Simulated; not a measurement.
## O_i (8-fold void) (−2) in a 72-atom cell of SiO2 (P3_221)

Aim: the structure, spin and electronic states of O_i (8-fold void) in SiO2 (P3_221) with charge −2. The model is a cell of 72 host atoms with 1 O put in.

Calculated with an electronic-structure code; plane-wave PAW DFT, PBEsol and r2SCAN; relaxation and single points of a defect supercell at fixed charge in a uniform background.

## (1) Starting point

The cell holds 73 atoms: 24 Si and 49 O. Its edges and angles: a = 9.896 Å, b = 9.896 Å, c = 10.882 Å, α = 90.0°, β = 90.0°, γ = 120.0°. It derives from SiO2 (space group P3_221). Nearest the centre at fractional (1.000, 0.174, 0.417): O73 at 0.00 Å, O53 at 2.28 Å, O4 at 2.28 Å, O59 at 2.28 Å, O7 at 2.28 Å, O15 at 2.39 Å, O45 at 2.39 Å, Si11 at 2.48 Å. The cell carries charge −2.

As a file:

```xyz
73
Lattice="9.8965 0.0000 0.0000 -4.9482 8.5706 0.0000 0.0000 0.0000 10.8825" Properties=species:S:1:pos:R:3 pbc="T T T"
Si   -1.1635    2.0152    1.8137
Si    1.3106    2.2701    0.0000
Si    2.3270    0.0000    3.6275
O    -1.0939    3.1405    2.9817
O     0.7926    3.6624    4.7954
O     0.3013    1.7677    1.1679
O     1.3802    1.1448    4.2733
O     2.7754    2.5176    0.6458
O     3.2668    0.6229    2.4595
Si   -1.1635    2.0152    7.2550
Si    1.3106    2.2701    5.4412
Si    2.3270    0.0000    9.0687
O    -1.0939    3.1405    8.4229
O     0.7926    3.6624   10.2367
O     0.3013    1.7677    6.6092
O     1.3802    1.1448    9.7145
O     2.7754    2.5176    6.0870
O     3.2668    0.6229    7.9008
Si   -3.6376    6.3005    1.8137
Si   -1.1635    6.5554    0.0000
Si   -0.1471    4.2853    3.6275
O    -3.5680    7.4258    2.9817
O    -1.6815    7.9477    4.7954
O    -2.1728    6.0530    1.1679
O    -1.0939    5.4301    4.2733
O     0.3013    6.8029    0.6458
O     0.7926    4.9082    2.4595
Si   -3.6376    6.3005    7.2550
Si   -1.1635    6.5554    5.4412
Si   -0.1471    4.2853    9.0687
O    -3.5680    7.4258    8.4229
O    -1.6815    7.9477   10.2367
O    -2.1728    6.0530    6.6092
O    -1.0939    5.4301    9.7145
O     0.3013    6.8029    6.0870
O     0.7926    4.9082    7.9008
Si    3.7848    2.0152    1.8137
Si    6.2589    2.2701    0.0000
Si    7.2752    0.0000    3.6275
O     3.8543    3.1405    2.9817
O     5.7409    3.6624    4.7954
O     5.2495    1.7677    1.1679
O     6.3284    1.1448    4.2733
O     7.7236    2.5176    0.6458
O     8.2150    0.6229    2.4595
Si    3.7848    2.0152    7.2550
Si    6.2589    2.2701    5.4412
Si    7.2752    0.0000    9.0687
O     3.8543    3.1405    8.4229
O     5.7409    3.6624   10.2367
O     5.2495    1.7677    6.6092
O     6.3284    1.1448    9.7145
O     7.7236    2.5176    6.0870
O     8.2150    0.6229    7.9008
Si    1.3106    6.3005    1.8137
Si    3.7848    6.5554    0.0000
Si    4.8011    4.2853    3.6275
O     1.3802    7.4258    2.9817
O     3.2668    7.9477    4.7954
O     2.7754    6.0530    1.1679
O     3.8543    5.4301    4.2733
O     5.2495    6.8029    0.6458
O     5.7409    4.9082    2.4595
Si    1.3106    6.3005    7.2550
Si    3.7848    6.5554    5.4412
Si    4.8011    4.2853    9.0687
O     1.3802    7.4258    8.4229
O     3.2668    7.9477   10.2367
O     2.7754    6.0530    6.6092
O     3.8543    5.4301    9.7145
O     5.2495    6.8029    6.0870
O     5.7409    4.9082    7.9008
O     9.0367    1.4892    4.5344
```

Known beforehand: the electronic dielectric constant, (2.49, 2.49, 2.52), and the static one, (4.63, 4.63, 4.85), from a response run on this crystal (DFPT, PBEsol) at that run's own cell.

The cell's shortest repeat is 9.9 Å.

Spin is on, and the cell's moment is fixed at 2 μB.

## (2) Relaxing the atoms, PBEsol

Random displacements of about 0.05 Å break the site symmetry at the start, so that the relaxation can reach a distorted minimum if there is one. Forces are taken at one point at (¼, ¼, ¼). The cell holds 2 electrons more than the neutral one, with a uniform background that keeps it neutral on the whole. The moment is locked at 2 μB to get this spin state; other moments, where tried, are runs of their own.

qm2_M2.relax/input.yaml

```yaml
crystal:
  lattice:
    - [4.94823701, 0.0, 0.0]
    - [-2.4741185, 4.28529895, 0.0]
    - [0.0, 0.0, 5.44124108]
  atoms:
    - { symbol: Si, position: [0.0, 0.47026278, 0.33333333] }
    - { symbol: Si, position: [0.52973722, 0.52973722, 0.0] }
    - { symbol: Si, position: [0.47026278, 0.0, 0.66666667] }
    - { symbol: O, position: [0.14535761, 0.73286517, 0.54798097] }
    - { symbol: O, position: [0.58750755, 0.85464239, 0.8813143] }
    - { symbol: O, position: [0.26713483, 0.41249245, 0.21464764] }
    - { symbol: O, position: [0.41249245, 0.26713483, 0.78535236] }
    - { symbol: O, position: [0.85464239, 0.58750755, 0.1186857] }
    - { symbol: O, position: [0.73286517, 0.14535761, 0.45201903] }
  supercell: [2, 2, 2]
  defects:
    - { interstitial: { symbol: O, position: [1.0, 0.173757, 0.416667] } }
total_charge: -2
basis:
  ecutwfc: 420
  xc_grid: 2
hamiltonian:
  xc: pbesol
  pseudopotentials: { kind: paw, paw: { folder: soft_1 }, xc_functional: pbe }
kpoints:
  mp_grid: { grid: [1, 1, 1], shift: [0.25, 0.25, 0.25] }
magnetization:
  spin_polarized: true
  initial_magnetization: 2
  spin_locking: { lock_magnetization: hard }
scf:
  occupations: { method: fixed }
  max_iter: 80
output:
  forces: true
  charged_corrections: { epsilon: [2.49, 2.49, 2.52], static_epsilon: [4.63, 4.63, 4.85] }
relax:
  f_tol: 0.02
  max_steps: 80
  random_displacement: { amplitude: 0.05, seed: 793 }
checkpoint:
  write: "../qm2_M2.relax.run"
  compress: false
  write_wavefunctions: true
  write_every: 100000
```

Run with:

```console
dft run input.yaml --threads 4 --pin off --max-ram 7536MiB --backend cpu --events-out ev --progress --plain --runs-dir out
```

Numbers of over 12 decimals in the logs are rounded to 6 here.

Log:

```text
[... repeated set-up lines and file paths are left out, and long positions are rounded to six places ...]
Engine: dft, aarch64-unknown-linux-gnu
Pseudopotentials: kind: paw
Pseudopotential: Si, paw, valence charge 4, recommended cutoff 420 eV (normal), soft_1/Si.paw
Pseudopotential: O, paw, valence charge 6, recommended cutoff 420 eV (normal), soft_1/O.paw
Functional definition: PBEsol
  exchange = pbesol_x
  correlation = pbesol_c
Crystal: 73 atoms, lattice volume = 923.038 Å³
Basis set: ecut = 420 eV, 18049 PW (Γ), exchange–correlation on 144×144×150 points (8 copies of the dense FFT grid, shifted against one another)
Bands: 270, of which v1, the nominal top of the filled ones, is band 196 counted from 1 (195 counted from 0)
Symmetry: 1 space group operations
k-points: 1
Non-local potential: Si, projectors of the file, l = 0: 2, l = 1: 2, l = 2: 1
Non-local potential: O, projectors of the file, l = 0: 2, l = 1: 2, l = 2: 1
PAW form: soft (Blöchl's): semilocal exchange-correlation on the pseudo side does not see the compensation charge
PAW frozen core: Si, regenerated for the run's functional, and the local potential with it (the file was generated under x = pbe(κ = 0.804, μ = 0.219515), c = pbe(β = 0.066725))
PAW frozen core: O, regenerated for the run's functional, and the local potential with it (the file was generated under x = pbe(κ = 0.804, μ = 0.219515), c = pbe(β = 0.066725))
PAW one-centre angular grid: Si, 110 points (default); XC on 64 Gauss nodes
PAW one-centre angular grid: O, 110 points (default); XC on 64 Gauss nodes
Initial density: superposition of atomic densities (chi_scale 0.1, normalization cell, long waves kept (reshape's long-wave potential 0.19 eV rms))
Starting moments: Σ|m| = 2 μB on 73 of 73 sites
Initial wavefunctions: pseudopotential atomic-orbital guess
Functional: x = pbesol(κ = 0.804, μ = 0.123457), c = pbesol(β = 0.046)
SCF iter   1: F=—  HF=-42484.426056 eV  |F-HF|=—  |Δ(HF+E_count)|=         —  Δρ=5.93e-2 (↑5.68e-2 ↓5.93e-2)  dr2=1.08e2  dr2_m=1.09e0  M=2.000 μB ∫|m|=2.004 μB  β_m=0.30  ethr=3.10e-3  ⟨swp⟩=5.0  Hψ=1758  notcnv=0  defer=140
preconditioner: auto → Resta (q_TF=auto, 2.365 Å⁻¹)  ε∞=3.3  [insulator: Δε(μ)=0.107 eV  Ē_g=13.948 eV  n_scr=212 (ndim 8)  ℏωp=21.0 eV  f_vac=0.006  ε∞_Penn≈3.3]
spin=Collinear: Resta preconditioning applied to the charge; magnetization (m = ρ↑ − ρ↓) channel mixes plain (no charge-response kernel on spin).
SCF iter   2: F=—  HF=-42461.138330 eV  |F-HF|=—  |Δ(HF+E_count)|=    2.33e1  Δρ=3.01e-2 (↑2.80e-2 ↓3.01e-2)  dr2=2.60e1  dr2_m=5.54e-1  M=2.000 μB ∫|m|=2.010 μB  β_m=0.43  ethr=3.10e-3  ⟨swp⟩=2.5  Hψ=953  notcnv=0  defer=144
SCF iter   3: F=—  HF=-42455.714945 eV  |F-HF|=—  |Δ(HF+E_count)|=    5.42e0  Δρ=1.26e-2 (↑1.17e-2 ↓1.26e-2)  dr2=2.44e0  dr2_m=1.08e-1  M=2.000 μB ∫|m|=2.052 μB  β_m=0.67  ethr=3.10e-3  ⟨swp⟩=2.5  Hψ=830  notcnv=0  defer=144
SCF iter   4: F=—  HF=-42455.675099 eV  |F-HF|=—  |Δ(HF+E_count)|=   3.98e-2  Δρ=1.74e-3 (↑1.74e-3 ↓1.25e-3)  dr2=7.78e-2  dr2_m=1.29e-3  M=2.000 μB ∫|m|=2.082 μB  β_m=0.68  ethr=6.22e-4  ⟨swp⟩=2.0  Hψ=783  notcnv=0  defer=142
SCF iter   5: F=—  HF=-42455.698026 eV  |F-HF|=—  |Δ(HF+E_count)|=   2.29e-2  Δρ=8.30e-4 (↑6.61e-4 ↓8.30e-4)  dr2=1.83e-2  dr2_m=2.04e-4  M=2.000 μB ∫|m|=2.083 μB  β_m=0.72  ethr=1.99e-5  ⟨swp⟩=3.5  Hψ=786  notcnv=0  defer=144
SCF iter   6: F=—  HF=-42455.710181 eV  |F-HF|=—  |Δ(HF+E_count)|=   1.22e-2  Δρ=2.79e-4 (↑2.79e-4 ↓2.62e-4)  dr2=2.48e-3  dr2_m=2.23e-5  M=2.000 μB ∫|m|=2.083 μB  β_m=0.85  ethr=4.66e-6  ⟨swp⟩=3.0  Hψ=784  notcnv=0  defer=144
SCF iter   7: F=—  HF=-42455.712416 eV  |F-HF|=—  |Δ(HF+E_count)|=   2.23e-3  Δρ=1.41e-4 (↑1.37e-4 ↓1.41e-4)  dr2=5.12e-4  dr2_m=4.93e-6  M=2.000 μB ∫|m|=2.083 μB  β_m=0.73  ethr=6.33e-7  ⟨swp⟩=2.5  Hψ=719  notcnv=0  defer=144
SCF iter   8: F=—  HF=-42455.712511 eV  |F-HF|=—  |Δ(HF+E_count)|=   9.56e-5  Δρ=4.36e-5 (↑2.85e-5 ↓4.36e-5)  dr2=2.77e-5  dr2_m=3.48e-6  M=2.000 μB ∫|m|=2.083 μB  β_m=0.86  ethr=1.31e-7  ⟨swp⟩=2.0  Hψ=725  notcnv=0  defer=144
SCF iter   9: F=—  HF=-42455.712575 eV  |F-HF|=—  |Δ(HF+E_count)|=   6.34e-5  Δρ=2.74e-5 (↑1.02e-5 ↓2.74e-5)  dr2=4.60e-6  dr2_m=1.73e-6  M=2.000 μB ∫|m|=2.083 μB  β_m=0.93  ethr=2.55e-9  ⟨swp⟩=5.0  Hψ=1631  notcnv=0
SCF iter  10: F=—  HF=-42455.712579 eV  |F-HF|=—  |Δ(HF+E_count)|=   3.97e-6  Δρ=2.09e-5 (↑9.83e-6 ↓2.09e-5)  dr2=3.23e-6  dr2_m=9.13e-7  M=2.000 μB ∫|m|=2.083 μB  β_m=0.97  ethr=1.17e-9  ⟨swp⟩=4.0  Hψ=1516  notcnv=0
SCF iter  11: F=—  HF=-42455.712579 eV  |F-HF|=—  |Δ(HF+E_count)|=   5.76e-7  Δρ=1.59e-5 (↑7.04e-6 ↓1.59e-5)  dr2=1.82e-6  dr2_m=5.12e-7  M=2.000 μB ∫|m|=2.083 μB  β_m=0.98  ethr=8.25e-10  ⟨swp⟩=4.0  Hψ=1276  notcnv=0
SCF iter  12: F=-42455.712580 eV  HF=-42455.712580 eV  |F-HF|=4.50e-7  |Δ(HF+E_count)|=   7.21e-7  Δρ=8.27e-6 (↑5.68e-6 ↓8.27e-6)  dr2=8.40e-7  dr2_m=9.71e-8  M=2.000 μB ∫|m|=2.083 μB  ethr=4.64e-10  ⟨swp⟩=4.0  Hψ=1240  notcnv=0
SCF 1 converged in 12 iterations: F = -42455.712580 eV  dr2 = 8.40e-7
  greatest PAW one-centre occupation: 0.884 electrons in one spin orbital (limit 2), on the O atom at site 72 (counted from 0), in its partial waves of l = 0
relax step   1: F+E_penalty+E_count = -42455.71257953 eV  Δ(F+E_penalty+E_count) = +0.000e0 eV  max|allowed force component| = 4.227e0 eV/Å  Δτ_max = 0.0000 Å  (12 SCF iters, dr2 threshold 1.00e-5 eV, accepted)
[... the SCF cycles and remarks between the steps are left out from here to the last step ...]
relax step   2: F+E_penalty+E_count = -42458.19850423 eV  Δ(F+E_penalty+E_count) = -2.486e0 eV  max|allowed force component| = 2.946e0 eV/Å  Δτ_max = 0.0823 Å  (8 SCF iters, dr2 threshold 1.00e-4 eV, accepted)
relax step   3: F+E_penalty+E_count = -42460.36285882 eV  Δ(F+E_penalty+E_count) = -2.164e0 eV  max|allowed force component| = 1.363e0 eV/Å  Δτ_max = 0.1947 Å  (8 SCF iters, dr2 threshold 1.00e-4 eV, accepted)
relax step   4: F+E_penalty+E_count = -42460.89826121 eV  Δ(F+E_penalty+E_count) = -5.354e-1 eV  max|allowed force component| = 5.672e-1 eV/Å  Δτ_max = 0.2000 Å  (8 SCF iters, dr2 threshold 1.00e-4 eV, accepted)
relax step   5: F+E_penalty+E_count = -42460.97702235 eV  Δ(F+E_penalty+E_count) = -7.876e-2 eV  max|allowed force component| = 6.013e-1 eV/Å  Δτ_max = 0.0805 Å  (7 SCF iters, dr2 threshold 5.57e-5 eV, accepted)
relax step   6: F+E_penalty+E_count = -42461.08097212 eV  Δ(F+E_penalty+E_count) = -1.039e-1 eV  max|allowed force component| = 4.768e-1 eV/Å  Δτ_max = 0.2000 Å  (8 SCF iters, dr2 threshold 6.26e-5 eV, accepted)
[...]
relax step  17: F+E_penalty+E_count = -42461.75620609 eV  Δ(F+E_penalty+E_count) = -6.896e-2 eV  max|allowed force component| = 1.367e-1 eV/Å  Δτ_max = 0.0614 Å  (10 SCF iters, accepted)
relax step  18: F+E_penalty+E_count = -42461.77617200 eV  Δ(F+E_penalty+E_count) = -1.997e-2 eV  max|allowed force component| = 8.070e-2 eV/Å  Δτ_max = 0.0680 Å  (8 SCF iters, dr2 threshold 1.30e-6 eV, accepted)
relax step  19: F+E_penalty+E_count = -42461.77229313 eV  Δ(F+E_penalty+E_count) = +3.879e-3 eV  max|allowed force component| = 2.809e-1 eV/Å  Δτ_max = 0.0149 Å  (7 SCF iters, dr2 threshold 4.52e-7 eV, rejected (line search))
relax step  20: F+E_penalty+E_count = -42461.77681924 eV  Δ(F+E_penalty+E_count) = -6.472e-4 eV  max|allowed force component| = 6.937e-2 eV/Å  Δτ_max = 0.0074 Å  (8 SCF iters, accepted)
relax step  21: F+E_penalty+E_count = -42461.77827242 eV  Δ(F+E_penalty+E_count) = -1.453e-3 eV  max|allowed force component| = 2.529e-2 eV/Å  Δτ_max = 0.0141 Å  (7 SCF iters, dr2 threshold 1.68e-6 eV, accepted)
SCF iter   1: F=—  HF=-42461.779340 eV  |F-HF|=—  |Δ(HF+E_count)|=         —  Δρ=3.94e-4 (↑2.54e-4 ↓3.94e-4)  dr2=9.75e-4  dr2_m=4.94e-4  M=2.000 μB ∫|m|=2.077 μB  β_m=0.30  ethr=2.65e-6  ⟨swp⟩=5.0  Hψ=1080  notcnv=0  defer=144
SCF iter   2: F=—  HF=-42461.779367 eV  |F-HF|=—  |Δ(HF+E_count)|=   2.70e-5  Δρ=2.84e-4 (↑1.87e-4 ↓2.84e-4)  dr2=5.36e-4  dr2_m=2.61e-4  M=2.000 μB ∫|m|=2.077 μB  β_m=0.65  ethr=2.49e-7  ⟨swp⟩=2.5  Hψ=809  notcnv=0  defer=144
SCF iter   3: F=—  HF=-42461.779440 eV  |F-HF|=—  |Δ(HF+E_count)|=   7.23e-5  Δρ=5.11e-5 (↑4.63e-5 ↓5.11e-5)  dr2=5.70e-5  dr2_m=8.80e-7  M=2.000 μB ∫|m|=2.078 μB  β_m=0.55  ethr=1.37e-7  ⟨swp⟩=2.0  Hψ=790  notcnv=0  defer=138
SCF iter   4: F=—  HF=-42461.778412 eV  |F-HF|=—  |Δ(HF+E_count)|=   1.03e-3  Δρ=1.79e-5 (↑1.76e-5 ↓1.79e-5)  dr2=5.62e-6  dr2_m=1.63e-7  M=2.000 μB ∫|m|=2.078 μB  β_m=0.77  ethr=1.45e-8  ⟨swp⟩=2.0  Hψ=703  notcnv=0  defer=138
SCF iter   5: F=—  HF=-42461.778412 eV  |F-HF|=—  |Δ(HF+E_count)|=   3.21e-7  Δρ=1.56e-5 (↑8.70e-6 ↓1.56e-5)  dr2=4.56e-6  dr2_m=2.15e-7  M=2.000 μB ∫|m|=2.078 μB  β_m=0.65  ethr=1.43e-9  ⟨swp⟩=3.0  Hψ=792  notcnv=0  defer=138
SCF iter   6: F=—  HF=-42461.778412 eV  |F-HF|=—  |Δ(HF+E_count)|=   6.10e-7  Δρ=3.69e-6 (↑3.02e-6 ↓3.69e-6)  dr2=3.47e-7  dr2_m=8.81e-9  M=2.000 μB ∫|m|=2.078 μB  β_m=0.63  ethr=1.16e-9  ⟨swp⟩=3.0  Hψ=754  notcnv=0  defer=138
SCF iter   7: F=-42461.778411 eV  HF=-42461.778411 eV  |F-HF|=1.49e-8  |Δ(HF+E_count)|=   3.70e-8  Δρ=9.30e-7 (↑8.52e-7 ↓9.30e-7)  dr2=2.54e-8  dr2_m=7.81e-10  M=2.000 μB ∫|m|=2.078 μB  ethr=2.55e-11  ⟨swp⟩=5.0  Hψ=1627  notcnv=0
SCF 22 converged in 7 iterations: F = -42461.778411 eV  dr2 = 2.54e-8
relax step  22: F+E_penalty+E_count = -42461.77841149 eV  Δ(F+E_penalty+E_count) = -1.391e-4 eV  max|allowed force component| = 1.532e-2 eV/Å  Δτ_max = 0.0082 Å  (7 SCF iters, accepted)
NSCF: frozen V_eff on 1 k-points
the band table was solved once a step of the walk had ended and its energy, with any forces and stress, was formed, with the checks that follow a solve (2958 applications of the Hamiltonian). They found nothing against the state; [...]
SCF converged after 7 iterations
Stability checked in part: among states of this total moment the steps that led to this state did not find it unstable. No probe was made; neither looks for a lower state of another moment (fixed_total_moment; see scf.lower_state_search)
Magnetization: 2.0000 μB (197.0000 up, 195.0000 down)
Absolute magnetization: 2.0781 μB (∫|ρ↑−ρ↓|, with the PAW one-centre terms)
Spin contamination: 0.0032 ħ² per cell (⟨S²⟩ above its minimum at these occupations)
Per-site moments (μB) at R_I (Å): [(0.00205094, 0.668274), (0.00200942, 0.667400), (0.00139861, 0.658327), [... 70 left out ...]
Free energy (F): -42461.778411 eV
Harris-Foulkes:  -42461.778411 eV  (|F-HF|=1.49e-8)
Internal energy: -42461.778411 eV  (E = F + TS)
E sigma→0 (E₀):  -42461.778411 eV
Fermi energy:    6.777707 (↑ 8.784387, ↓ 2.986591) eV
--- Per-component energies (eV) ---
  E_band       = -1695.312180
  E_kinetic    = 9486.510831
  E_local      = -23745.981864  (includes V_loc(G=0)·N_el)
  E_nonlocal   = 3114.931834
  E_hartree    = 8662.759897
  E_xc         = -4848.865614
  E_vxc        = -5648.308597  (∫ρ·V_xc dr)
  E_paw        = -19690.811520  (= ΣΔE_a)
  E_vpaw       = -2228.024376  (= ΣTr[D̂ρ^β])
  E_aug_tail   = 0.040679  (compensation charges beyond the density's cutoff)
  E_ewald      = -15442.849219
  E_core_change = 2.486565  (= ΣΔE_core)
  E_smearing   = -0.000000  (= −TS)
  E_closure    = -0.000000  (closes the sum)
  E_deformation_potential = -23.548959  (in the stress; not in F)
  Σ components = -42461.778411   (vs F -42461.778411, Δ=0.00e0)
--- Forces (eV/Å), atoms counted from 1 ---
  atom   1  Si     0.00190316     0.00049832    -0.00055671
  atom   2  Si     0.00308044    -0.00199966     0.00419360
  [... 1 atom left out ...]
  atom   4  O     -0.00045670    -0.00030631    -0.00047629
  atom   5  O      0.00169209    -0.00072839    -0.00056181
  [... 1 atom left out ...]
  atom   7  O     -0.00340785     0.00195160     0.00461259
  [... 3 atoms left out ...]
  atom  11  Si    -0.00294151     0.00346207    -0.00423947
  [... 3 atoms left out ...]
  atom  15  O      0.01301747     0.00084303     0.00729563
  [... 23 atoms left out ...]
  atom  39  Si    -0.00275186     0.00101417    -0.00110370
  [... 5 atoms left out ...]
  atom  45  O     -0.00020930     0.00032407     0.00121462
  [... 7 atoms left out ...]
  atom  53  O     -0.00079919    -0.00080455    -0.00181817
  [... 5 atoms left out ...]
  atom  59  O      0.00178126     0.00089930     0.00051735
  [... 13 atoms left out ...]
  atom  73  O      0.00524909    -0.01241476     0.00183896
  max |Σ_I F_I| component: 2.21e-5 eV/Å
--- Charged-cell corrections in eV (Makov–Payne, q = -2.000 e, ε = [4.630, 4.630, 4.850]) ---
  F (periodic)     = -42461.778411  (uncorrected; the corrections below are reported, never added to it)
  E_corr1          = +1.786605  (monopole, q²α_M/2ε̄L, of the cell on which ε is isotropic)
  F Makov-Payne    = -42459.991806  (F + E_corr1; no measured alignment; for a localised charge, not one spread in a band: unchecked)
  no potential alignment in this run, which stands beside a crystal: run the host's input off dft write-host-input, and read the two finished runs by dft place-levels (neither reads a slab, a wire or a sheet, whose cell leaves a vacuum)
--- Band table (eV) ---
  k-point 0 ↑: bands = ["-16.7956", "-16.6580", "-16.6363", "-16.5825", [... 262 left out ...] "14.0796", "14.1113", "14.1622", "14.2403"]
  k-point 0 ↓: bands = ["-16.7684", "-16.6284", "-16.5941", "-16.5480", [... 262 left out ...] "14.1315", "14.1668", "14.2139", "14.2939"]
--- Relaxed structure (22 steps of the walk, 20 accepted, 0 SCFs on fresh bases) ---
  F+E_penalty+E_count = -42461.77841149 eV   max|allowed force component| = 1.532e-2 eV/Å
  atoms:
    - { symbol: Si, position: [-0.002120, 0.236232, 0.165570] }
    - { symbol: Si, position: [0.260520, 0.263451, -0.003599] }
    [... 1 atom left out ...]
    - { symbol: O, position: [0.072418, 0.368342, 0.271764] }
    - { symbol: O, position: [0.290589, 0.424646, 0.440646] }
    [... 1 atom left out ...]
    - { symbol: O, position: [0.229555, 0.154339, 0.370956] }
    [... 3 atoms left out ...]
    - { symbol: Si, position: [0.251703, 0.255602, 0.501647] }
    [... 3 atoms left out ...]
    - { symbol: O, position: [0.215465, 0.300071, 0.655641] }
    [... 23 atoms left out ...]
    - { symbol: Si, position: [0.732175, -0.002141, 0.332049] }
    [... 5 atoms left out ...]
    - { symbol: O, position: [0.865200, 0.073407, 0.225703] }
    [... 7 atoms left out ...]
    - { symbol: O, position: [0.936112, 0.302787, 0.562066] }
    [... 5 atoms left out ...]
    - { symbol: O, position: [0.781553, 0.912482, 0.434928] }
    [... 13 atoms left out ...]
    - { symbol: O, position: [0.062539, 0.132201, 0.543539] }
```

The job ended after 8.7 min (4 threads of Arm Neoverse V2, shared host; peak memory 2.7 GiB).

Step by step:

| step | energy less that of the first step (eV) | largest force component (eV/Å) |
| --- | --- | --- |
| 1 | 0.0000 | 4.2268 |
| 2 | -2.4859 | 2.9464 |
| 3 | -4.6503 | 1.3633 |
| 4 | -5.1857 | 0.5672 |
| 5 | -5.2644 | 0.6013 |
| 6 | -5.3684 | 0.4768 |
| 7 | -5.4293 | 0.4869 |
| 8 | -5.4572 | 0.3665 |
| 9 | -5.4959 | 0.4339 |
| 10 | -5.5914 | 0.3209 |
| 11 | -5.6590 | 0.5335 |
| 12 | -5.7020 | 0.7135 |
| 13 | -5.7517 | 0.5653 |
| 14 | -5.8602 | 0.3874 |
| 15 | -5.9747 | 0.5188 |
| 16 | -5.8800 | 1.3736 |
| 17 | -6.0436 | 0.1367 |
| 18 | -6.0636 | 0.0807 |
| 19 | -6.0597 | 0.2809 |
| 20 | -6.0642 | 0.0694 |
| 21 | -6.0657 | 0.0253 |
| 22 | -6.0658 | 0.0153 |

Relaxation steps 16, 19 were tried and not accepted.

The atoms that moved most (Å, from the sites as typed, ahead of the random displacement, the mean shift of all atoms taken out):

| atom | dx | dy | dz | length |
| --- | --- | --- | --- | --- |
| O73 | 0.826 | -0.350 | 1.382 | 1.648 |
| O15 | 0.347 | 0.810 | 0.527 | 1.027 |
| O7 | 0.129 | 0.184 | -0.235 | 0.325 |
| O17 | 0.048 | -0.199 | -0.149 | 0.253 |
| O36 | -0.175 | 0.150 | 0.069 | 0.241 |
| Si10 | 0.188 | 0.040 | -0.069 | 0.204 |
| O13 | -0.191 | 0.012 | 0.034 | 0.194 |
| O34 | -0.138 | -0.077 | 0.094 | 0.184 |

The largest force component ends at 0.0153 eV/Å, within the tolerance of 0.02 eV/Å. The energy fell by 6.07 eV, counted from the randomly displaced start.

Neighbours of O73 at the end:

| atom | distance (Å) |
| --- | --- |
| Si11 | 1.708 |
| Si10 | 1.827 |
| O15 | 2.006 |
| O7 | 2.438 |
| O54 | 2.525 |
| O53 | 2.563 |
| O59 | 2.795 |
| O5 | 2.862 |

Among the atoms that came to bonding distance: Si10–O73 1.83 Å (from 2.79); Si11–O73 1.71 Å (from 2.48).

[end of part 1 of 2]

[Logs are printed without paths, hosts, clocks, repeated set-up lines and the standing remarks that a program may print on its own settings, such as how far it seeks lower states.]

[Hosts, paths, dates, database ids (printed as entryN), source tags and the programs' standing remarks are cut or masked in the printed files.]

[A defect's name tells the site on which it was built; relaxed atoms can leave that site.]

[For some hosts the program warned that the k-mesh of the response run may be too coarse for force constants and the static dielectric constant; such warnings are not shown here.]
